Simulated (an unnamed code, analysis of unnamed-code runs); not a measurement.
# CdP2 (Pna2_1), nudged elastic band: Cd_i hop between interstitial places (q = +2)

Wanted: path and barrier of a jump of Cd in CdP2 (Pna2_1) at charge +2. The case: Cd_i hop between interstitial places, in a cell of 48 host atoms with 1 Cd put in.

Calculated with the unnamed code; plane-wave PAW DFT, PBEsol; nudged elastic band between two relaxed defect structures at fixed charge in a uniform background.

**1. The starting structure**

The cell holds 49 atoms: 17 Cd and 32 P. Its edges and angles: a = 11.234 Å, b = 11.234 Å, c = 10.313 Å, α = 90.0°, β = 90.0°, γ = 122.7°. It derives from CdP2 (space group Pna2_1). Nearest the centre at fractional (0.002, 0.752, 0.004): Cd31 at 1.83 Å, Cd49 at 1.95 Å, P47 at 2.15 Å, P11 at 2.45 Å, Cd2 at 2.47 Å, P16 at 2.57 Å, P18 at 2.61 Å, P42 at 3.53 Å. The cell carries charge +2.

The cell's shortest repeat is 10.3 Å.

**2. Relaxation of the start point, charge +2**

A barrier is counted from a minimum, so both ends are relaxed first. Small random displacements break the symmetry of the ideal sites, so that the defect can distort if it gains by it. The charge of +2 is set by the electron count, and a uniform background keeps the cell neutral.

qp2.start/input.yaml reads:

```yaml
crystal:
  lattice:
    - [9.85872724, 5.38505532, 0.0]
    - [-9.85872724, 5.38505532, 0.0]
    - [0.0, 0.0, 10.31315542]
  atoms:
    - { symbol: Cd, position: [0.37345663, 0.02584599, 0.12369717] }
    - { symbol: Cd, position: [0.87345663, 0.52584599, 0.12369717] }
    - { symbol: Cd, position: [0.12654337, 0.47415401, 0.37369717] }
    - { symbol: Cd, position: [0.62654337, 0.97415401, 0.37369717] }
    - { symbol: Cd, position: [0.47415401, 0.62654337, 0.12369717] }
    - { symbol: Cd, position: [0.97415401, 0.12654337, 0.12369717] }
    - { symbol: Cd, position: [0.02584599, 0.87345663, 0.37369717] }
    - { symbol: Cd, position: [0.52584599, 0.37345663, 0.37369717] }
    - { symbol: P, position: [0.36766139, 0.86131822, 0.29867179] }
    - { symbol: P, position: [0.86766139, 0.36131822, 0.29867179] }
    - { symbol: P, position: [0.13233861, 0.63868178, 0.04867179] }
    - { symbol: P, position: [0.63233861, 0.13868178, 0.04867179] }
    - { symbol: P, position: [0.13868178, 0.13233861, 0.29867179] }
    - { symbol: P, position: [0.63868178, 0.63233861, 0.29867179] }
    - { symbol: P, position: [0.36131822, 0.36766139, 0.04867179] }
    - { symbol: P, position: [0.86131822, 0.86766139, 0.04867179] }
    - { symbol: P, position: [0.34095, 0.21968675, 0.20128154] }
    - { symbol: P, position: [0.84095, 0.71968675, 0.20128154] }
    - { symbol: P, position: [0.15905, 0.28031325, 0.45128154] }
    - { symbol: P, position: [0.65905, 0.78031325, 0.45128154] }
    - { symbol: P, position: [0.28031325, 0.65905, 0.20128154] }
    - { symbol: P, position: [0.78031325, 0.15905, 0.20128154] }
    - { symbol: P, position: [0.21968675, 0.84095, 0.45128154] }
    - { symbol: P, position: [0.71968675, 0.34095, 0.45128154] }
    - { symbol: Cd, position: [0.37345663, 0.02584599, 0.62369717] }
    - { symbol: Cd, position: [0.87345663, 0.52584599, 0.62369717] }
    - { symbol: Cd, position: [0.12654337, 0.47415401, 0.87369717] }
    - { symbol: Cd, position: [0.62654337, 0.97415401, 0.87369717] }
    - { symbol: Cd, position: [0.47415401, 0.62654337, 0.62369717] }
    - { symbol: Cd, position: [0.97415401, 0.12654337, 0.62369717] }
    - { symbol: Cd, position: [0.02584599, 0.87345663, 0.87369717] }
    - { symbol: Cd, position: [0.52584599, 0.37345663, 0.87369717] }
    - { symbol: P, position: [0.36766139, 0.86131822, 0.79867179] }
    - { symbol: P, position: [0.86766139, 0.36131822, 0.79867179] }
    - { symbol: P, position: [0.13233861, 0.63868178, 0.54867179] }
    - { symbol: P, position: [0.63233861, 0.13868178, 0.54867179] }
    - { symbol: P, position: [0.13868178, 0.13233861, 0.79867179] }
    - { symbol: P, position: [0.63868178, 0.63233861, 0.79867179] }
    - { symbol: P, position: [0.36131822, 0.36766139, 0.54867179] }
    - { symbol: P, position: [0.86131822, 0.86766139, 0.54867179] }
    - { symbol: P, position: [0.34095, 0.21968675, 0.70128154] }
    - { symbol: P, position: [0.84095, 0.71968675, 0.70128154] }
    - { symbol: P, position: [0.15905, 0.28031325, 0.95128154] }
    - { symbol: P, position: [0.65905, 0.78031325, 0.95128154] }
    - { symbol: P, position: [0.28031325, 0.65905, 0.70128154] }
    - { symbol: P, position: [0.78031325, 0.15905, 0.70128154] }
    - { symbol: P, position: [0.21968675, 0.84095, 0.95128154] }
    - { symbol: P, position: [0.71968675, 0.34095, 0.95128154] }
    - { symbol: Cd, position: [0.099057, 0.905694, 0.129399] }
total_charge: 2
basis:
  ecutwfc: 420
  xc_grid: 2
hamiltonian:
  xc: pbesol
kpoints:
  mp_grid: { grid: [1, 1, 1] }
scf:
  occupations: { method: fixed }
  max_iter: 100
output:
  forces: true
relax:
  f_tol: 0.02
  max_steps: 70
  random_displacement: { amplitude: 0.03, seed: 2418 }
```

The run is started by

```sh
> dft run input.yaml --threads 4 --pin off --max-ram 7536MiB --backend cpu --events-out ev --progress --plain --runs-dir out
```

Numbers of over 12 decimals in the logs are rounded to 6 here.

The program printed:

```text
[... repeated set-up lines and file paths are left out, and long positions are rounded to six places ...]
The last accepted step is kept in <dir> (removed where the run ends without a failure and the disk answers)
Engine: dft, x86_64-unknown-linux-gnu
Pseudopotentials: kind: paw
Pseudopotential: Cd, paw, valence charge 20, recommended cutoff 420 eV (normal), Cd.paw
Pseudopotential: P, paw, valence charge 5, recommended cutoff 420 eV (normal), P.paw
Functional definition: PBEsol
  exchange = pbesol_x
  correlation = pbesol_c
Crystal: 49 atoms, lattice volume = 1095.047 Å³
Basis set: ecut = 420 eV, 21327 PW (Γ), exchange–correlation on 160×160×144 points (8 copies of the dense FFT grid, shifted against one another)
Bands: 299, of which v1, the nominal top of the filled ones, is band 249 counted from 1 (248 counted from 0)
Symmetry: 1 space group operations
k-points: 1
Non-local potential: Cd, projectors of the file, l = 0: 3, l = 1: 2, l = 2: 2, l = 3: 1
Non-local potential: P, projectors of the file, l = 0: 2, l = 1: 2, l = 2: 2
PAW form: soft (Blöchl's): semilocal exchange-correlation on the pseudo side does not see the compensation charge
PAW frozen core: Cd, regenerated for the run's functional, and the local potential with it (the file was generated under x = pbe(κ = 0.804, μ = 0.219515), c = pbe(β = 0.066725))
PAW frozen core: P, regenerated for the run's functional, and the local potential with it (the file was generated under x = pbe(κ = 0.804, μ = 0.219515), c = pbe(β = 0.066725))
PAW one-centre angular grid: Cd, 590 points (default); XC on 64 Gauss nodes
PAW one-centre angular grid: P, 110 points (default); XC on 64 Gauss nodes
Initial density: superposition of atomic densities (neutral atoms scaled as one to the charged cell's electrons: chi_scale 0, normalization atom), corrected by the library's trained network
Initial wavefunctions: pseudopotential atomic-orbital guess
Functional: x = pbesol(κ = 0.804, μ = 0.123457), c = pbesol(β = 0.046)
SCF iter   1: F=—  HF=-162828.802155 eV  |F-HF|=—  |Δ(HF+E_count)|=         —  Δρ=1.53e-2  dr2=3.39e0  ethr=1.77e-3  ⟨swp⟩=6.0  Hψ=1047  notcnv=0  defer=48
preconditioner: auto → Resta (q_TF=auto, 2.393 Å⁻¹)  ε∞=5.3  [insulator: Δε(μ)=0.572 eV  Ē_g=10.286 eV  n_scr=252 (ndim 8)  ℏωp=21.3 eV  f_vac=0.072  ε∞_Penn≈5.3]
SCF iter   2: F=—  HF=-162827.769650 eV  |F-HF|=—  |Δ(HF+E_count)|=    1.03e0  Δρ=3.17e-3  dr2=2.15e-1  ethr=6.80e-4  ⟨swp⟩=3.0  Hψ=498  notcnv=0  defer=48
SCF iter   3: F=—  HF=-162827.719926 eV  |F-HF|=—  |Δ(HF+E_count)|=   4.97e-2  Δρ=1.55e-3  dr2=3.54e-2  ethr=4.32e-5  ⟨swp⟩=3.0  Hψ=386  notcnv=0  defer=48
SCF iter   4: F=—  HF=-162827.715415 eV  |F-HF|=—  |Δ(HF+E_count)|=   4.51e-3  Δρ=3.70e-4  dr2=1.78e-3  ethr=7.10e-6  ⟨swp⟩=3.0  Hψ=438  notcnv=0  defer=48
SCF iter   5: F=—  HF=-162827.716966 eV  |F-HF|=—  |Δ(HF+E_count)|=   1.55e-3  Δρ=1.39e-4  dr2=3.07e-4  ethr=3.57e-7  ⟨swp⟩=2.0  Hψ=561  notcnv=0  defer=48
SCF iter   6: F=—  HF=-162827.717038 eV  |F-HF|=—  |Δ(HF+E_count)|=   7.14e-5  Δρ=5.52e-5  dr2=4.26e-5  ethr=6.16e-8  ⟨swp⟩=2.0  Hψ=482  notcnv=0  defer=48
SCF iter   7: F=-162827.717070 eV  HF=-162827.717069 eV  |F-HF|=1.57e-6  |Δ(HF+E_count)|=   3.10e-5  Δρ=2.16e-5  dr2=6.22e-6  ethr=2.01e-9  ⟨swp⟩=5.0  Hψ=1017  notcnv=0
SCF 1 converged in 7 iterations: F = -162827.717070 eV  dr2 = 6.22e-6
  greatest PAW one-centre occupation: 1.000 electrons in one spin orbital (limit 2), on the Cd atom at site 0 (counted from 0), in its partial waves of l = 0
relax step   1: F+E_penalty+E_count = -162827.71707014 eV  Δ(F+E_penalty+E_count) = +0.000e0 eV  max|allowed force component| = 1.440e0 eV/Å  Δτ_max = 0.0000 Å  (7 SCF iters, dr2 threshold 1.00e-5 eV, accepted)
[... the SCF cycles and remarks between the steps are left out from here to the last step ...]
relax step   2: F+E_penalty+E_count = -162828.57810518 eV  Δ(F+E_penalty+E_count) = -8.610e-1 eV  max|allowed force component| = 4.222e-1 eV/Å  Δτ_max = 0.1978 Å  (5 SCF iters, dr2 threshold 1.00e-4 eV, accepted)
relax step   3: F+E_penalty+E_count = -162828.70188430 eV  Δ(F+E_penalty+E_count) = -1.238e-1 eV  max|allowed force component| = 1.534e-1 eV/Å  Δτ_max = 0.2000 Å  (6 SCF iters, dr2 threshold 1.11e-5 eV, accepted)
relax step   4: F+E_penalty+E_count = -162828.73457556 eV  Δ(F+E_penalty+E_count) = -3.269e-2 eV  max|allowed force component| = 7.803e-2 eV/Å  Δτ_max = 0.1106 Å  (6 SCF iters, dr2 threshold 2.02e-6 eV, accepted)
relax step   5: F+E_penalty+E_count = -162828.76488475 eV  Δ(F+E_penalty+E_count) = -3.031e-2 eV  max|allowed force component| = 7.683e-2 eV/Å  Δτ_max = 0.2000 Å  (7 SCF iters, dr2 threshold 8.04e-7 eV, accepted)
relax step   6: F+E_penalty+E_count = -162828.79042469 eV  Δ(F+E_penalty+E_count) = -2.554e-2 eV  max|allowed force component| = 8.281e-2 eV/Å  Δτ_max = 0.1960 Å  (6 SCF iters, dr2 threshold 1.53e-6 eV, accepted)
relax step   7: F+E_penalty+E_count = -162828.80683891 eV  Δ(F+E_penalty+E_count) = -1.641e-2 eV  max|allowed force component| = 9.665e-2 eV/Å  Δτ_max = 0.1977 Å  (5 SCF iters, dr2 threshold 6.65e-6 eV, accepted)
relax step   8: F+E_penalty+E_count = -162828.82863010 eV  Δ(F+E_penalty+E_count) = -2.179e-2 eV  max|allowed force component| = 6.815e-2 eV/Å  Δτ_max = 0.1975 Å  (5 SCF iters, dr2 threshold 9.34e-6 eV, accepted)
relax step   9: F+E_penalty+E_count = -162828.85992007 eV  Δ(F+E_penalty+E_count) = -3.129e-2 eV  max|allowed force component| = 1.007e-1 eV/Å  Δτ_max = 0.1953 Å  (6 SCF iters, dr2 threshold 2.31e-6 eV, accepted)
relax step  10: F+E_penalty+E_count = -162828.89048458 eV  Δ(F+E_penalty+E_count) = -3.056e-2 eV  max|allowed force component| = 1.243e-1 eV/Å  Δτ_max = 0.1951 Å  (5 SCF iters, dr2 threshold 5.04e-6 eV, accepted)
relax step  11: F+E_penalty+E_count = -162828.92203018 eV  Δ(F+E_penalty+E_count) = -3.155e-2 eV  max|allowed force component| = 1.684e-1 eV/Å  Δτ_max = 0.1934 Å  (5 SCF iters, dr2 threshold 1.55e-5 eV, accepted)
relax step  12: F+E_penalty+E_count = -162828.92679468 eV  Δ(F+E_penalty+E_count) = -4.765e-3 eV  max|allowed force component| = 2.473e-1 eV/Å  Δτ_max = 0.2000 Å  (5 SCF iters, dr2 threshold 2.84e-5 eV, accepted)
relax step  13: F+E_penalty+E_count = -162828.93700284 eV  Δ(F+E_penalty+E_count) = -1.021e-2 eV  max|allowed force component| = 8.153e-2 eV/Å  Δτ_max = 0.0784 Å  (4 SCF iters, dr2 threshold 6.12e-5 eV, accepted)
relax step  14: F+E_penalty+E_count = -162828.94139157 eV  Δ(F+E_penalty+E_count) = -4.389e-3 eV  max|allowed force component| = 5.722e-2 eV/Å  Δτ_max = 0.0296 Å  (6 SCF iters, dr2 threshold 7.22e-7 eV, accepted)
relax step  15: F+E_penalty+E_count = -162828.94219081 eV  Δ(F+E_penalty+E_count) = -7.992e-4 eV  max|allowed force component| = 4.385e-2 eV/Å  Δτ_max = 0.0225 Å  (6 SCF iters, accepted)
relax step  16: F+E_penalty+E_count = -162828.94278225 eV  Δ(F+E_penalty+E_count) = -5.914e-4 eV  max|allowed force component| = 1.060e-2 eV/Å  Δτ_max = 0.0096 Å  (4 SCF iters, dr2 threshold 9.47e-7 eV, accepted)
iter 1 solved again at ethr=1.07e-10 eV; its pass at ethr=3.10e-3 eV (dr2=5.31e-7 eV) is discarded
SCF iter   1: F=—  HF=-162828.942741 eV  |F-HF|=—  |Δ(HF+E_count)|=         —  Δρ=6.51e-6  dr2=5.31e-7  ethr=1.07e-10  ⟨swp⟩=1.0  Hψ=672  notcnv=0  defer=48
SCF iter   2: F=—  HF=-162828.942782 eV  |F-HF|=—  |Δ(HF+E_count)|=   4.11e-5  Δρ=3.00e-6  dr2=1.61e-7  ethr=1.07e-10  ⟨swp⟩=2.0  Hψ=498  notcnv=0  defer=48
SCF iter   3: F=-162828.942782 eV  HF=-162828.942782 eV  |F-HF|=1.96e-8  |Δ(HF+E_count)|=   5.86e-8  Δρ=1.43e-6  dr2=4.19e-8  ethr=2.01e-11  ⟨swp⟩=4.0  Hψ=789  notcnv=0
SCF 17 converged in 3 iterations: F = -162828.942782 eV  dr2 = 4.19e-8
relax step  17: F+E_penalty+E_count = -162828.94278243 eV  Δ(F+E_penalty+E_count) = -1.798e-7 eV  max|allowed force component| = 1.061e-2 eV/Å  Δτ_max = 0.0000 Å  (3 SCF iters, accepted)
SCF converged after 3 iterations
Free energy (F): -162828.942782 eV
Harris-Foulkes:  -162828.942782 eV  (|F-HF|=1.96e-8)
Internal energy: -162828.942782 eV  (E = F + TS)
E sigma→0 (E₀):  -162828.942782 eV
Fermi energy:    7.682990 eV
--- Per-component energies (eV) ---
  E_band       = -8432.930716
  E_kinetic    = 10824.314172
  E_local      = -72225.701111  (includes V_loc(G=0)·N_el)
  E_nonlocal   = 1685.736129
  E_hartree    = 33176.809835
  E_xc         = -4928.492530
  E_vxc        = -5691.569510  (∫ρ·V_xc dr)
  E_paw        = -85943.465248  (= ΣΔE_a)
  E_vpaw       = -9379.335519  (= ΣTr[D̂ρ^β])
  E_aug_tail   = 0.000302  (compensation charges beyond the density's cutoff)
  E_ewald      = -45425.432722
  E_core_change = 7.288389  (= ΣΔE_core)
  E_smearing   = -0.000000  (= −TS)
  E_closure    = 0.000000  (closes the sum)
  E_deformation_potential = 26.742483  (in the stress; not in F)
  Σ components = -162828.942782   (vs F -162828.942782, Δ=0.00e0)
--- Forces (eV/Å), atoms counted from 1 ---
  atom   1  Cd     0.00202252     0.00370291    -0.00019045
  atom   2  Cd     0.00084272    -0.00107363     0.00052108
  [... 8 atoms left out ...]
  atom  11  P      0.00145454     0.00117377    -0.00554259
  [... 4 atoms left out ...]
  atom  16  P      0.00255510     0.00521860    -0.00019893
  [... 1 atom left out ...]
  atom  18  P     -0.00003026    -0.00037806    -0.00171462
  [... 12 atoms left out ...]
  atom  31  Cd     0.00152082     0.00965272     0.01060727
  [... 10 atoms left out ...]
  atom  42  P     -0.00137570    -0.00318057    -0.00774089
  [... 4 atoms left out ...]
  atom  47  P      0.00813959     0.00550176    -0.00033929
  atom  48  P      0.00074923    -0.00047901     0.00045156
  atom  49  Cd    -0.00093976    -0.00911217    -0.00853395
  max |Σ_I F_I| component: 4.77e-5 eV/Å
--- Relaxed structure (17 steps of the walk, 17 accepted, 0 SCFs on fresh bases) ---
  F+E_penalty+E_count = -162828.94278243 eV   max|allowed force component| = 1.061e-2 eV/Å
  atoms:
    - { symbol: Cd, position: [0.396004, 0.026276, 0.141293] }
    - { symbol: Cd, position: [0.870437, 0.519842, 0.129300] }
    [... 8 atoms left out ...]
    - { symbol: P, position: [0.131716, 0.638774, 0.058969] }
    [... 4 atoms left out ...]
    - { symbol: P, position: [0.866037, 0.864523, 0.050093] }
    [... 1 atom left out ...]
    - { symbol: P, position: [0.842161, 0.716933, 0.204443] }
    [... 12 atoms left out ...]
    - { symbol: Cd, position: [-0.004275, 0.816055, 0.860561] }
    [... 10 atoms left out ...]
    - { symbol: P, position: [0.820518, 0.699716, 0.689146] }
    [... 4 atoms left out ...]
    - { symbol: P, position: [0.219618, 0.834366, 0.952349] }
    - { symbol: P, position: [0.719039, 0.342275, 0.953533] }
    - { symbol: Cd, position: [0.176751, 1.037470, 0.022816] }
```

It took 34 s on 4 threads of AMD EPYC 9R45, shared host; peak memory 1.3 GiB.

The steps of the relaxation:

```csv
step,energy less that of the first step (eV),largest force component (eV/Å)
1,0.0000,1.4400
2,-0.8610,0.4222
3,-0.9848,0.1534
4,-1.0175,0.0780
5,-1.0478,0.0768
6,-1.0734,0.0828
7,-1.0898,0.0967
8,-1.1116,0.0682
9,-1.1428,0.1007
10,-1.1734,0.1243
11,-1.2050,0.1684
12,-1.2097,0.2473
13,-1.2199,0.0815
14,-1.2243,0.0572
15,-1.2251,0.0439
16,-1.2257,0.0106
17,-1.2257,0.0106
```

The atoms that moved most (Å, from the sites as typed, ahead of the random displacement):

```csv
atom,dx,dy,dz,length
Cd49,-0.534,1.128,-1.100,1.664
Cd31,0.268,-0.471,-0.136,0.559
Cd1,0.218,0.124,0.181,0.309
P42,-0.005,-0.217,-0.126,0.251
P9,0.065,-0.037,0.111,0.134
Cd26,0.075,-0.073,-0.045,0.114
Cd27,-0.110,0.007,0.021,0.113
P11,-0.008,-0.003,0.106,0.106
```

Neighbours of Cd49 at the end:

```csv
atom,distance (Å)
P37,2.610
P17,2.635
P47,2.675
Cd31,2.767
Cd1,2.812
P16,2.951
P43,3.026
Cd6,3.156
P15,3.205
P13,3.212
```

This step gave:

| Item | Value |
| --- | --- |
| free energy | -162828.9428 eV |
| r.m.s. move of the farther half of the atoms | 0.05803 Å |
| largest move from the ideal geometry of this structure, a common shift of the far atoms taken out | 1.690 Å |

The relaxation gained 1.226 eV and ended with a largest force component of 0.011 eV/Å.

(Continued in part 2 of 4.)

[Logs are printed without paths, hosts, clocks, repeated set-up lines and the standing remarks that a program may print on its own settings, such as how far it seeks lower states.]

[Hosts, paths, dates, database ids (printed as entryN), source tags and the programs' standing remarks are cut or masked in the printed files.]
